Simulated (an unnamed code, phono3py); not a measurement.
# CsBr (Pm-3m): lattice thermal conductivity, part 4 of 4

Aim: the lattice thermal conductivity of CsBr against temperature, and which phonons carry it.

unnamed code; DFT LDA, scalar-relativistic, plane waves, PAW.

So far, highest frequency (cm⁻¹): step 6 (a first look at the harmonic spectrum) 118. The relaxed cell has a = 4.139 Å (conventional setting).

The database entry behind the starting cell differs from later determinations by our own check (0.1 to 0.3 % short, probably kX units), so it need not match the best structure at ambient conditions.

### Step 7. Third-order constants and the Boltzmann equation (continued)

300 K; a sample spread over frequency. Mode lifetimes, by row, the first 40 of 90 rows:

| q1 | q2 | q3 | branch | frequency (THz) | rms speed (km/s) | three-phonon rate (1/ps) | isotope rate (1/ps) | lifetime (ps) | mean free path (nm) |
| --- | --- | --- | --- | --- | --- | --- | --- | --- | --- |
| 0 | 0 | 0.0667 | 1 | 0.254 | 1.57 | 0.0374 | 6.67e-8 | 26.8 | 41.9 |
| 0 | 0 | 0.1333 | 2 | 0.503 | 1.51 | 0.151 | 2.25e-6 | 6.62 | 9.99 |
| 0.0667 | 0.1333 | 0.1333 | 1 | 0.706 | 1.33 | 0.0609 | 9.35e-6 | 16.4 | 21.8 |
| 0.0667 | 0.0667 | 0.2 | 2 | 0.808 | 1.39 | 0.295 | 1.53e-5 | 3.39 | 4.7 |
| 0.1333 | 0.1333 | 0.2 | 1 | 0.936 | 1.18 | 0.14 | 2.94e-5 | 7.16 | 8.46 |
| 0.1333 | 0.1333 | 0.2 | 2 | 0.972 | 1.29 | 0.234 | 3.26e-5 | 4.27 | 5.52 |
| 0.0667 | 0.0667 | 0.1333 | 3 | 1.039 | 2.42 | 0.214 | 5.21e-5 | 4.67 | 11.3 |
| 0.0667 | 0.2 | 0.2667 | 2 | 1.118 | 1.05 | 0.346 | 5.23e-5 | 2.89 | 3.04 |
| 0 | 0.2667 | 0.2667 | 2 | 1.156 | 0.83 | 0.0374 | 7.71e-5 | 26.7 | 22.1 |
| 0.0667 | 0.0667 | 0.3333 | 2 | 1.186 | 1.07 | 0.458 | 5.32e-5 | 2.19 | 2.34 |
| 0.0667 | 0.1333 | 0.3333 | 2 | 1.227 | 1.06 | 0.441 | 6.53e-5 | 2.27 | 2.41 |
| 0 | 0.3333 | 0.3333 | 1 | 1.258 | 0.31 | 0.842 | 2.99e-5 | 1.19 | 0.37 |
| 0 | 0.3333 | 0.4 | 1 | 1.291 | 0.17 | 0.973 | 1.50e-5 | 1.03 | 0.178 |
| 0 | 0 | 0.4 | 1 | 1.299 | 0.78 | 0.76 | 4.32e-5 | 1.32 | 1.03 |
| 0 | 0.3333 | 0.3333 | 2 | 1.316 | 0.58 | 0.0543 | 1.37e-4 | 18.4 | 10.6 |
| 0.0667 | 0.0667 | 0.4 | 2 | 1.329 | 0.78 | 0.722 | 4.44e-5 | 1.39 | 1.08 |
| 0.1333 | 0.2 | 0.4 | 1 | 1.353 | 0.71 | 0.517 | 7.64e-5 | 1.93 | 1.36 |
| 0.1333 | 0.2667 | 0.4 | 1 | 1.375 | 0.58 | 0.52 | 6.62e-5 | 1.92 | 1.12 |
| 0.1333 | 0.1333 | 0.1333 | 3 | 1.392 | 1.99 | 0.504 | 1.52e-4 | 1.98 | 3.95 |
| 0.0667 | 0.2 | 0.4 | 2 | 1.41 | 0.91 | 0.279 | 9.18e-5 | 3.58 | 3.25 |
| 0.1333 | 0.3333 | 0.4667 | 1 | 1.416 | 0.54 | 0.645 | 1.77e-5 | 1.55 | 0.838 |
| 0.2667 | 0.2667 | 0.2667 | 1 | 1.439 | 0.92 | 0.196 | 1.13e-4 | 5.09 | 4.69 |
| 0 | 0.4667 | 0.4667 | 2 | 1.473 | 0.11 | 0.0356 | 1.80e-4 | 28 | 3.2 |
| 0.0667 | 0.4667 | 0.4667 | 2 | 1.489 | 0.23 | 0.0442 | 2.36e-4 | 22.5 | 5.28 |
| 0 | 0.4667 | 0.4667 | 3 | 1.514 | 0.6 | 0.031 | 2.04e-4 | 32.1 | 19.3 |
| 0.2 | 0.4667 | 0.4667 | 1 | 1.529 | 0.75 | 0.577 | 1.32e-5 | 1.73 | 1.29 |
| 0.0667 | 0.2667 | 0.4667 | 2 | 1.554 | 0.68 | 0.142 | 9.24e-5 | 7.02 | 4.74 |
| 0.1333 | 0.2667 | 0.4667 | 2 | 1.576 | 0.55 | 0.166 | 5.98e-5 | 6.01 | 3.29 |
| 0.2 | 0.4 | 0.4667 | 2 | 1.613 | 0.62 | 0.116 | 1.04e-4 | 8.64 | 5.33 |
| 0.1333 | 0.4 | 0.4667 | 3 | 1.636 | 0.8 | 0.0531 | 1.29e-4 | 18.8 | 15.1 |
| 0 | 0.0667 | 0.2667 | 3 | 1.657 | 2.05 | 0.0636 | 1.66e-4 | 15.7 | 32.1 |
| 0.0667 | 0.2 | 0.2 | 3 | 1.696 | 1.77 | 0.154 | 1.60e-4 | 6.48 | 11.4 |
| 0.3333 | 0.3333 | 0.4 | 2 | 1.726 | 0.53 | 0.11 | 4.48e-5 | 9.07 | 4.82 |
| 0.1333 | 0.4 | 0.4 | 3 | 1.743 | 0.97 | 0.0553 | 2.17e-4 | 18 | 17.4 |
| 0.3333 | 0.4 | 0.4667 | 2 | 1.756 | 0.38 | 0.0683 | 1.49e-4 | 14.6 | 5.54 |
| 0.2 | 0.2667 | 0.4667 | 3 | 1.777 | 0.58 | 0.0708 | 2.95e-4 | 14.1 | 8.16 |
| 0.2 | 0.3333 | 0.4 | 3 | 1.81 | 0.72 | 0.0856 | 1.41e-4 | 11.7 | 8.46 |
| 0.0667 | 0.2667 | 0.4667 | 3 | 1.835 | 0.99 | 0.0716 | 2.65e-4 | 13.9 | 13.8 |
| 0.0667 | 0.3333 | 0.4 | 3 | 1.877 | 1.2 | 0.0819 | 1.47e-4 | 12.2 | 14.6 |
| 0.1333 | 0.2667 | 0.4 | 3 | 1.925 | 0.9 | 0.116 | 1.89e-4 | 8.64 | 7.76 |

Without the LO-TO term. Gamma linewidths, by row:

| branch | frequency (cm⁻¹) | three-phonon rate (1/ps) | isotope rate (1/ps) | FWHM (cm⁻¹) |
| --- | --- | --- | --- | --- |
| 4 | 81.7 | 0.178 | 0.00498 | 0.972 |
| 5 | 81.7 | 0.178 | 0.00498 | 0.972 |
| 6 | 81.7 | 0.178 | 0.00498 | 0.972 |

W/m/K, third of the trace; RTA populations with a boundary rate v/L added to each mode (Matthiessen's rule). Kappa by grain size, by row:

| T (K) | bulk | 10 nm | 30 nm | 100 nm | 300 nm | 1000 nm | 10000 nm | 100000 nm |
| --- | --- | --- | --- | --- | --- | --- | --- | --- |
| 100 | 5.537 | 1.153 | 1.982 | 2.924 | 3.611 | 4.215 | 5.192 | 5.495 |
| 300 | 1.831 | 0.6861 | 0.9752 | 1.225 | 1.404 | 1.588 | 1.792 | 1.827 |

W/m/K, third of the trace; RTA populations with the isotope rates scaled. Kappa by mass disorder, by row:

| T (K) | no isotopes | as typed | variance x 3 | variance x 10 | variance x 30 |
| --- | --- | --- | --- | --- | --- |
| 100 | 5.58 | 5.537 | 5.46 | 5.241 | 4.826 |
| 300 | 1.836 | 1.831 | 1.822 | 1.791 | 1.72 |

At 300 K the relaxation-time value is 1.87 W/(m K).

### Step 8. Summary of results

- highest frequency: 118.2 cm⁻¹
- Debye temperature from the second moment: 131 K
- κ at 300 K (relaxation time): 1.866 W/m/K
- κ at 300 K (full solution): 1.942 W/m/K
- mean free path at half of κ: 17.5 nm
- share of κ above the three lowest branches: 0.097

What this shows: The lattice of CsBr conducts 1.94 W/(m K) at 300 K by LDA (mean over directions, full solution). The full solution lies +4 % from the relaxation-time value at 300 K, so the relaxation-time approximation serves here. Above 300 K the relaxation-time κ falls as T^-0.96, near the 1/T law of three-phonon scattering. Grains of 100 nm would keep 67 % of the bulk value at 300 K, and grains of 1 µm 87 %. Removing the natural isotope disorder raises κ at 300 K by 0 %. The sum rules changed one orbit of cubic constants by up to 14 %; by the manual a large change points to a short cutoff or, on a small and distant orbit, to noisy forces. The conductivities include the coherence part between close branches; the shares for grains, isotopes, branches and paths are of the relaxation-time populations alone. Cubic couplings among atoms farther apart than the pair cutoff are dropped, and neither the cutoff nor the q-mesh was shown to be converged here. The PAW files were made for PBE and are used here under another functional, for which the program regenerates the frozen cores. The cell of these runs is 10 % smaller in volume than the database cell; frequencies and all that rests on them shift with it.

Measured cost of this study's runs, whether or not they are used above (unnamed code, LDA, CsBr, cutoff 420 eV), all on 8 threads of Intel Xeon at 2.70GHz, shared host:

| run | atoms | k-mesh | q-mesh | third-order supercell | dense mesh | runs | wall time |
| --- | --- | --- | --- | --- | --- | --- | --- |
| SCF | 2 | 4×4×4 | – | – | – | 1 | 0.74 s |
| cell relaxation | 2 | 6×6×6 | – | – | – | 3 | 1.5 to 3.4 s each |
| DFPT phonons | 2 | 6×6×6 | 3×3×3 | – | – | 1 | 31 s |
| finite-displacement phonons and thermal conductivity | 2 in the unit cell | 6×6×6 | 6×6×6 | 3×3×3 | 15×15×15 | 1 | 35 min |

[Hosts, paths, dates, database ids (printed as entryN), source tags and the programs' standing remarks are cut or masked in the printed files.]

[A step with changed settings may run another functional than the one named; its input shows which.]
